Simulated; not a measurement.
## La_Na (site 2) (0) in a 72-atom cell of NaLaF4 (P1)

Aim: the structure, spin and electronic states of La_Na (site 2) in NaLaF4 (P1) with charge 0. The model is a cell of 72 host atoms with 1 Na taken out and 1 La put in.

Method: plane-wave PAW DFT, PBEsol; relaxation and single points of a defect supercell.

This is a report of a sequence of runs, with most program output left out.

In doubt: warnings of the run leave room for a lower electronic state (step 3), so energies may not be the lowest and differences between runs may mislead.

### Step 1. The starting structure

The cell holds 72 atoms: 11 Na, 13 La and 48 F. Cell: a = 10.630 Å, b = 9.770 Å, c = 9.759 Å, α = 101.8°, β = 90.2°, γ = 90.0°. It derives from NaLaF4 (space group P1). Nearest the centre at fractional (0.668, 0.614, 0.384): La12 at 0.00 Å, F52 at 2.38 Å, F67 at 2.39 Å, F58 at 2.41 Å, F47 at 2.59 Å, F39 at 2.61 Å, F28 at 2.63 Å, F36 at 2.69 Å.

The host's dielectric constants go in as inputs: principal values (2.46, 2.47, 2.57) for the electrons alone, principal values (8.80, 9.09, 15.68) with the ions, computed on the host (DFPT, PBEsol).

The cell's shortest repeat is 9.8 Å.

### Step 2. Relaxation, PBEsol

Each atom starts 0.05 Å or so off its site in a random direction. Forces are taken at one point at (¼, ¼, ¼).

The input, q0.relax/input.yaml:

```yaml
crystal:
  lattice:
    - [-0.02526621, 8.61811788, 6.22362966]
    - [6.16833309, -4.42122477, 6.15307717]
    - [6.14437863, 4.4282739, -6.15502554]
  atoms:
    - { symbol: Na, position: [0.32437409, 0.41515784, 0.5756916] }
    - { symbol: Na, position: [0.32437409, 0.91515784, 0.0756916] }
    - { symbol: Na, position: [0.82437409, 0.41515784, 0.0756916] }
    - { symbol: Na, position: [0.82437409, 0.91515784, 0.5756916] }
    - { symbol: Na, position: [0.34344639, 0.17068403, 0.8358364] }
    - { symbol: Na, position: [0.34344639, 0.67068403, 0.3358364] }
    - { symbol: Na, position: [0.84344639, 0.17068403, 0.3358364] }
    - { symbol: Na, position: [0.84344639, 0.67068403, 0.8358364] }
    - { symbol: Na, position: [0.16837973, 0.11372586, 0.38420126] }
    - { symbol: Na, position: [0.16837973, 0.61372586, 0.88420126] }
    - { symbol: Na, position: [0.66837973, 0.11372586, 0.88420126] }
    - { symbol: La, position: [0.66837973, 0.61372586, 0.38420126] }
    - { symbol: La, position: [0.49795306, 0.49663214, 0.00504259] }
    - { symbol: La, position: [0.49795306, 0.99663214, 0.50504259] }
    - { symbol: La, position: [0.99795306, 0.49663214, 0.50504259] }
    - { symbol: La, position: [0.99795306, 0.99663214, 0.00504259] }
    - { symbol: La, position: [0.00200562, 0.24717922, 0.75168542] }
    - { symbol: La, position: [0.00200562, 0.74717922, 0.25168542] }
    - { symbol: La, position: [0.50200562, 0.24717922, 0.25168542] }
    - { symbol: La, position: [0.50200562, 0.74717922, 0.75168542] }
    - { symbol: La, position: [0.16483388, 0.36756009, 0.13344806] }
    - { symbol: La, position: [0.16483388, 0.86756009, 0.63344806] }
    - { symbol: La, position: [0.66483388, 0.36756009, 0.63344806] }
    - { symbol: La, position: [0.66483388, 0.86756009, 0.13344806] }
    - { symbol: F, position: [0.1850295, 0.12067647, 0.65414347] }
    - { symbol: F, position: [0.1850295, 0.62067647, 0.15414347] }
    - { symbol: F, position: [0.6850295, 0.12067647, 0.15414347] }
    - { symbol: F, position: [0.6850295, 0.62067647, 0.65414347] }
    - { symbol: F, position: [0.18221622, 0.39138511, 0.38586953] }
    - { symbol: F, position: [0.18221622, 0.89138511, 0.88586953] }
    - { symbol: F, position: [0.68221622, 0.39138511, 0.88586953] }
    - { symbol: F, position: [0.68221622, 0.89138511, 0.38586953] }
    - { symbol: F, position: [0.01866479, 0.19578882, 0.19288619] }
    - { symbol: F, position: [0.01866479, 0.69578882, 0.69288619] }
    - { symbol: F, position: [0.51866479, 0.19578882, 0.69288619] }
    - { symbol: F, position: [0.51866479, 0.69578882, 0.19288619] }
    - { symbol: F, position: [0.02118465, 0.42890785, 0.95898118] }
    - { symbol: F, position: [0.02118465, 0.92890785, 0.45898118] }
    - { symbol: F, position: [0.52118465, 0.42890785, 0.45898118] }
    - { symbol: F, position: [0.52118465, 0.92890785, 0.95898118] }
    - { symbol: F, position: [0.29751168, 0.17192842, 0.1620789] }
    - { symbol: F, position: [0.29751168, 0.67192842, 0.6620789] }
    - { symbol: F, position: [0.79751168, 0.17192842, 0.6620789] }
    - { symbol: F, position: [0.79751168, 0.67192842, 0.1620789] }
    - { symbol: F, position: [0.29415693, 0.40264812, 0.93662195] }
    - { symbol: F, position: [0.29415693, 0.90264812, 0.43662195] }
    - { symbol: F, position: [0.79415693, 0.40264812, 0.43662195] }
    - { symbol: F, position: [0.79415693, 0.90264812, 0.93662195] }
    - { symbol: F, position: [0.37697411, 0.19038638, 0.44534775] }
    - { symbol: F, position: [0.37697411, 0.69038638, 0.94534775] }
    - { symbol: F, position: [0.87697411, 0.19038638, 0.94534775] }
    - { symbol: F, position: [0.87697411, 0.69038638, 0.44534775] }
    - { symbol: F, position: [0.37736083, 0.44868851, 0.20915407] }
    - { symbol: F, position: [0.37736083, 0.94868851, 0.70915407] }
    - { symbol: F, position: [0.87736083, 0.44868851, 0.70915407] }
    - { symbol: F, position: [0.87736083, 0.94868851, 0.20915407] }
    - { symbol: F, position: [0.49438018, 0.24550823, 1.00164867] }
    - { symbol: F, position: [0.49438018, 0.74550823, 0.50164867] }
    - { symbol: F, position: [0.99438018, 0.24550823, 0.50164867] }
    - { symbol: F, position: [0.99438018, 0.74550823, 1.00164867] }
    - { symbol: F, position: [0.48159977, 0.48922867, 0.74781073] }
    - { symbol: F, position: [0.48159977, 0.98922867, 0.24781073] }
    - { symbol: F, position: [0.98159977, 0.48922867, 0.24781073] }
    - { symbol: F, position: [0.98159977, 0.98922867, 0.74781073] }
    - { symbol: F, position: [0.13300658, 0.42948456, 0.68539601] }
    - { symbol: F, position: [0.13300658, 0.92948456, 0.18539601] }
    - { symbol: F, position: [0.63300658, 0.42948456, 0.18539601] }
    - { symbol: F, position: [0.63300658, 0.92948456, 0.68539601] }
    - { symbol: F, position: [0.13691999, 0.17442769, 0.93415522] }
    - { symbol: F, position: [0.13691999, 0.67442769, 0.43415522] }
    - { symbol: F, position: [0.63691999, 0.17442769, 0.43415522] }
    - { symbol: F, position: [0.63691999, 0.67442769, 0.93415522] }
  host:
    repeats: [1, 1, 1]
    atoms:
      - { symbol: Na, position: [0.32437409, 0.41515784, 0.5756916] }
      - { symbol: Na, position: [0.32437409, 0.91515784, 0.0756916] }
      # ... 70 more atoms of the perfect host
basis:
  ecutwfc: 420
  xc_grid: 2
hamiltonian:
  xc: pbesol
kpoints:
  mp_grid: { grid: [1, 1, 1], shift: [0.25, 0.25, 0.25] }
scf:
  occupations: { method: fixed }
  max_iter: 100
output:
  forces: true
  charged_corrections:
    epsilon: [[2.47, 0.0, 0.0], [0.0, 2.5, -0.05], [0.0, -0.05, 2.53]]
    static_epsilon: [[9.07, 0.02, -0.16], [0.02, 10.99, -3.19], [-0.16, -3.19, 13.51]]
    defect_position: [0.66838, 0.613726, 0.384201]
relax:
  f_tol: 0.02
  max_steps: 80
  random_displacement: { amplitude: 0.05, seed: 8069 }
checkpoint:
  write: "../q0.relax.run"
  compress: false
  write_wavefunctions: true
  write_every: 100000
```

Launch:

```
> dft run input.yaml --threads 4 --pin off --max-ram 7536MiB --backend cpu --events-out ev --progress --plain --runs-dir out
```

Wall time 73 s (4 threads of Intel Xeon 6975P-C (Granite Rapids), shared host); peak memory 2 GiB.

Residual by cycle:

cycle, log10 residual and a bar from the least value:
```
        1        1.5 ##############################
       10        0.7 #######################
       19       -0.4 #############
       28       -1.8 
       37        0.5 #####################
       46       -1.8 
       55        0.7 ######################
       64        0.6 ######################
       73        0.6 ######################
       82        0.4 ####################
       91       -1.6 ##
      100       -1.6 #
```

The run stopped without converging, so none of its numbers is a property of the system.

After 100 cycles the residual stands at 0.023, against 4.2 at cycle 51 and a least value of 0.016. The cap of 100 cycles in the input ended the loop.

The program's message: “Error: did not converge after 100 iterations: dr2 = 2.31e-2 (threshold 1.00e-5), under the density mixer `msr1`, which `scf.mixing.algorithm: auto` chose by the deck's other keys (type `scf.mixing.alg …”

### Step 3. Geometry

Run again with a Fermi–Dirac width of 0.01 eV in place of fixed occupations.

q0.relax_smeared/input.yaml, as its differences from q0.relax/input.yaml of step 2:

```diff
@@ -92,3 +92,3 @@
 scf:
-  occupations: { method: fixed }
+  occupations: { method: fermi_dirac, width: 0.01 }
   max_iter: 100
@@ -105,3 +105,3 @@
 checkpoint:
-  write: "../q0.relax.run"
+  write: "../q0.relax_smeared.run"
   compress: false
```

Run time: 6.1 min. Hardware: 4 threads; peak memory 2.6 GiB; 22 min of CPU time.

Relaxation path:

| step | energy less that of the first step (eV) | largest force component (eV/Å) |
| --- | --- | --- |
| 1 | 0.0000 | 1.2818 |
| 2 | -0.6778 | 0.9726 |
| 3 | -1.1339 | 0.0719 |
| 4 | -1.1460 | 0.0297 |
| 5 | -1.1470 | 0.0079 |

The atoms that moved most (Å, from the sites as typed, ahead of the random displacement, the mean shift of all atoms taken out):

| atom | dx | dy | dz | length |
| --- | --- | --- | --- | --- |
| F44 | 0.057 | 0.057 | -0.175 | 0.192 |
| Na4 | 0.135 | -0.029 | 0.090 | 0.165 |
| F36 | -0.004 | 0.138 | -0.088 | 0.163 |
| F32 | -0.052 | 0.073 | -0.131 | 0.159 |
| Na6 | -0.032 | -0.131 | 0.000 | 0.134 |
| F28 | -0.041 | -0.083 | 0.088 | 0.127 |
| F52 | 0.116 | -0.010 | -0.046 | 0.126 |
| F39 | -0.013 | -0.018 | 0.124 | 0.126 |

The largest force component ends at 0.0079 eV/Å, within the tolerance of 0.02 eV/Å. The energy fell by 1.15 eV, counted from the randomly displaced start.

Neighbours of La12 at the end:

| atom | distance (Å) |
| --- | --- |
| F52 | 2.383 |
| F58 | 2.402 |
| F67 | 2.406 |
| F39 | 2.516 |
| F47 | 2.518 |
| F44 | 2.520 |
| F36 | 2.522 |
| F28 | 2.528 |
| F32 | 2.537 |

### Step 4. Single point

The relaxed structure is kept and the sampling changed to a 2×2×2 shifted mesh. This run also reports how far each state near the gap is spread.

The sampling is now a 2×2×2 shifted mesh.

The input, q0.point/input.yaml:

```yaml
crystal:
  checkpoint: "../q0.relax_smeared.run"
  host: checkpoint
basis:
  ecutwfc: 420
  xc_grid: 2
hamiltonian:
  xc: pbesol
kpoints:
  mp_grid: { grid: [2, 2, 2], shift: [0.5, 0.5, 0.5] }
scf:
  occupations: { method: fermi_dirac, width: 0.01 }
  max_iter: 100
output:
  forces: true
  eigenvalues: true
  charged_corrections:
    epsilon: [[2.47, 0.0, 0.0], [0.0, 2.5, -0.05], [0.0, -0.05, 2.53]]
    static_epsilon: [[9.07, 0.02, -0.16], [0.02, 10.99, -3.19], [-0.16, -3.19, 13.51]]
    defect_position: [0.66838, 0.613726, 0.384201]
  eigenstates: { localisation: true }
  populations: true
  band_densities: [{ bands: [v1, v1] }, { bands: [c1, c1] }]
  write_density: true
  write_potential: true
  volumetric_format: npy
checkpoint:
  read: "../q0.relax_smeared.run"
  write: "../q0.point.run"
  compress: false
  write_wavefunctions: false
  write_every: 100000
```

The job ended after 87 s (4 threads; peak memory 5.8 GiB; 5.2 min of CPU time).

Under PBEsol at a 2×2×2 shifted mesh the largest force component on this structure is 0.02 eV/Å.

From eigenstates.tsv, first k-point; energies on the run's zero. The participation number counts the atoms that a state is spread over, of 72; bands count from 0.

| spin | band | energy (eV) | occupation | participation | largest share on | share |
| --- | --- | --- | --- | --- | --- | --- |
| both | 284 | 4.085 | 2.00 | 17.9 | F57 | 0.14 |
| both | 285 | 4.109 | 2.00 | 22.9 | F51 | 0.09 |
| both | 286 | 4.122 | 2.00 | 19.6 | F51 | 0.12 |
| both | 287 | 4.181 | 2.00 | 5.7 | F51 | 0.36 |
| both | 288 | 11.383 | 1.09 | 14.7 | La12 | 0.13 |
| both | 289 | 11.399 | 0.39 | 14.2 | La20 | 0.12 |
| both | 290 | 11.407 | 0.20 | 14.1 | La16 | 0.12 |
| both | 291 | 11.418 | 0.07 | 13.0 | La16 | 0.16 |
| both | 292 | 11.423 | 0.04 | 10.3 | La14 | 0.20 |
| both | 293 | 11.435 | 0.01 | 14.5 | La16 | 0.14 |
| both | 294 | 11.442 | 0.01 | 13.0 | La16 | 0.16 |

Löwdin populations of the atoms near the centre, and their excess over far atoms of the same element, which can also hold differences between inequivalent host sites (the log counts sites from 0):

| atom | distance from the centre (Å) | electrons | excess |
| --- | --- | --- | --- |
| La12 | 0.03 | 9.921 | 0.048 |
| F52 | 2.39 | 7.425 | -0.043 |
| F58 | 2.40 | 7.426 | -0.042 |
| F67 | 2.40 | 7.433 | -0.035 |
| F39 | 2.49 | 7.435 | -0.033 |
| F47 | 2.50 | 7.435 | -0.033 |
| F28 | 2.51 | 7.437 | -0.031 |
| F36 | 2.54 | 7.436 | -0.032 |

Valence density in the bc plane at fractional x = 0.668, through the centre, with atoms of Na and La and F within 0.45 Å of it. It is the smooth field of the valence electrons, not physical close to the nuclei.

Ten steps, logarithmic in the rise over the least value, from '0' (0 e/Å³) to '9' (17 e/Å³), each cell a mean:
```
001220000133210025763100000
026862002476420137863100000
059982003688520135642000000
048851013576310012210000000
013210001332100000000000000
100000001222100001100001232
200000013444310134310013565
200000134555421467630014675
100000135445422588620013553
000000134554312466410001221
000001134443101232100000000
000133322221000122210001110
001466421000001344421023431
002577520000013455532247752
002465310000024544542268852
001222100000024555431256631
000000000001123444310123210
001111000023332222100012211
113442100247642100000134432
236874100368741000001345543
247873100256520000002454443
135541000122100000002455542
012210000000000000112344431
000000000001000012332222210
```
Columns run along b (9.8 Å), rows up along c (9.8 Å). Atoms in or near the plane, at fractional coordinates: Na at (0.11, 0.88), La at (0.62, 0.38), La at (0.36, 0.64), La at (0.87, 0.13), F at (0.12, 0.15), F at (0.62, 0.64), F at (0.39, 0.89), F at (0.88, 0.39), F at (0.43, 0.18), F at (0.93, 0.68), F at (0.17, 0.43), F at (0.67, 0.93).

Electrostatic potential energy in the bc plane at fractional x = 0.668, through the centre, with atoms of Na and La and F within 0.45 Å of it. With pseudopotentials it is smooth inside the atoms' cores, unlike the true potential.

Ten even steps from '_' (-38 eV) to '@' (12 eV), each cell a mean:
```
@@@@%%##%%%%@@@@@@@@@@%%@@@@@@@@@@++::--%%@@@@@@@@@@@@
@@##--..--##@@@@@@##::::##@@@@@@%%::__::%%@@@@@@@@@@@@
%%++____..##@@@@@@--__..**@@@@@@@@++==##@@@@@@@@@@@@@@
%%**....==%%@@@@@@==::==%%@@@@@@@@@@@@@@@@@@@@@@@@@@@@
@@%%####%%@@@@@@@@@@%%%%@@@@@@@@@@@@@@@@@@@@@@@@@@@@@@
@@@@@@@@@@@@@@@@%%######%%%%@@@@@@@@@@@@@@@@@@@@@@@@@@
@@@@@@@@@@@@@@%%**--::--++%%@@@@%%##%%@@@@@@@@@@++--**
@@@@@@@@@@@@%%**......__--##@@%%::..==@@@@@@@@##::..++
@@@@@@@@@@@@##--__==++__--##@@++____==@@@@@@@@%%++++%%
@@@@@@@@@@@@##==__......++%%@@##--==##@@@@@@@@@@@@@@@@
@@@@@@@@@@@@%%**--::::++%%@@@@@@%%%%@@@@@@@@@@@@@@@@@@
@@@@@@@@@@%%%%%%######%%@@@@@@%%######%%@@@@@@@@@@@@@@
@@@@@@##--::**@@@@@@@@@@@@@@%%++--::--**%%@@@@%%##@@@@
@@@@@@++....**@@@@@@@@@@@@%%++......__==##@@**::..++@@
@@@@@@##==++@@@@@@@@@@@@@@##--__++==__==##@@--____==@@
@@@@@@@@@@@@@@@@@@@@@@@@@@##--__::....**%%@@**--==%%@@
@@@@@@@@@@@@@@@@@@@@@@@@@@%%++::..::++%%@@@@@@%%%%@@@@
@@@@@@@@@@@@@@@@@@@@@@%%%%%%%%##**##%%@@@@@@%%####%%%%
%%@@%%**##@@@@@@@@@@**::::##@@@@@@@@@@@@@@%%++--::==##
%%%%--..::##@@@@@@@@--__..##@@@@@@@@@@@@%%++..______++
%%##::__::%%@@@@@@@@**==**@@@@@@@@@@@@@@##::..**--__==
%%@@**++%%@@@@@@@@@@@@@@@@@@@@@@@@@@@@%%**::__::....**
@@@@@@@@@@@@@@@@@@@@@@@@@@@@@@@@@@@@@@@@##++....::**%%
@@@@@@@@@@@@@@@@@@@@@@@@@@@@@@@@@@@@%%%%%%##****##%%@@
```
Columns run along b (9.8 Å; values clipped at the 3rd and 97th percentile), rows up along c (9.8 Å). Atoms in or near the plane, at fractional coordinates: Na at (0.11, 0.88), La at (0.62, 0.38), La at (0.36, 0.64), La at (0.87, 0.13), F at (0.12, 0.15), F at (0.62, 0.64), F at (0.39, 0.89), F at (0.88, 0.39), F at (0.43, 0.18), F at (0.93, 0.68), F at (0.17, 0.43), F at (0.67, 0.93).

From the caveats of place-levels on the PBEsol run of this state at a 2×2×2 shifted mesh, each cut to its opening words:

- charge 0: its displacements don't fall off away from the defect: farther atoms stand 0.039 Å off the host's places

### Step 5. Results

| Property | Result |
| --- | --- |
| charge | 0 |
| total moment | none, the run has no spin polarisation |
| energy over the lowest state of this charge, uncorrected | 0.06 eV |
| energy gained in the first finished relaxation of this state as set up | 1.15 eV, from the randomly displaced start |
| largest displacement from the ideal sites | 0.19 Å |
| neighbours of La12 | F 2.38, F 2.40, F 2.41, F 2.52, F 2.52, F 2.52, F 2.52, F 2.53, F 2.54 Å |
| move of La12 off its site | 0.03 Å |
| states at the filling edge | filled in part |

In words: At charge 0 the cell relaxes by 1.15 eV from its start (a figure that depends in part on that start) in its first finished relaxation; after the last one (PBEsol) atoms stand up to 0.19 Å from the ideal sites. place-levels (PBEsol) holds charge 0 at 2 μB (lowest) and 0 μB (0.06 eV over the lowest), and puts (+1/0) at 6.55 eV (with band filling) above the valence top, with a gap of 6.55 eV. Another run of this charge, with another spin or start, lies 0.06 eV lower under PBEsol at a 2×2×2 shifted mesh, a margin that sampling or further relaxation can turn. The energy fell by 1.147 eV from the randomly displaced start; against the sites as typed, F44 ends farthest off, by 0.19 Å, once the mean shift is taken out. Under PBEsol at a 2×2×2 shifted mesh, some levels at the filling edge are filled in part, under a smearing of 0.01 eV. Fixed occupations did not converge here, and a width of 0.01 eV did. Limits: PBEsol makes the gap too small and tends to spread out bound carriers; spin–orbit coupling, which can matter with heavy atoms, is left out.

[Logs are printed without paths, hosts, clocks, repeated set-up lines and the standing remarks that a program may print on its own settings, such as how far it seeks lower states.]

[Hosts, paths, dates, database ids (printed as entryN), source tags and the programs' standing remarks are cut or masked in the printed files.]

[A defect's name tells the site on which it was built; relaxed atoms can leave that site.]

[For some hosts the program warned that the k-mesh of the response run may be too coarse for force constants and the static dielectric constant; such warnings are not shown here.]
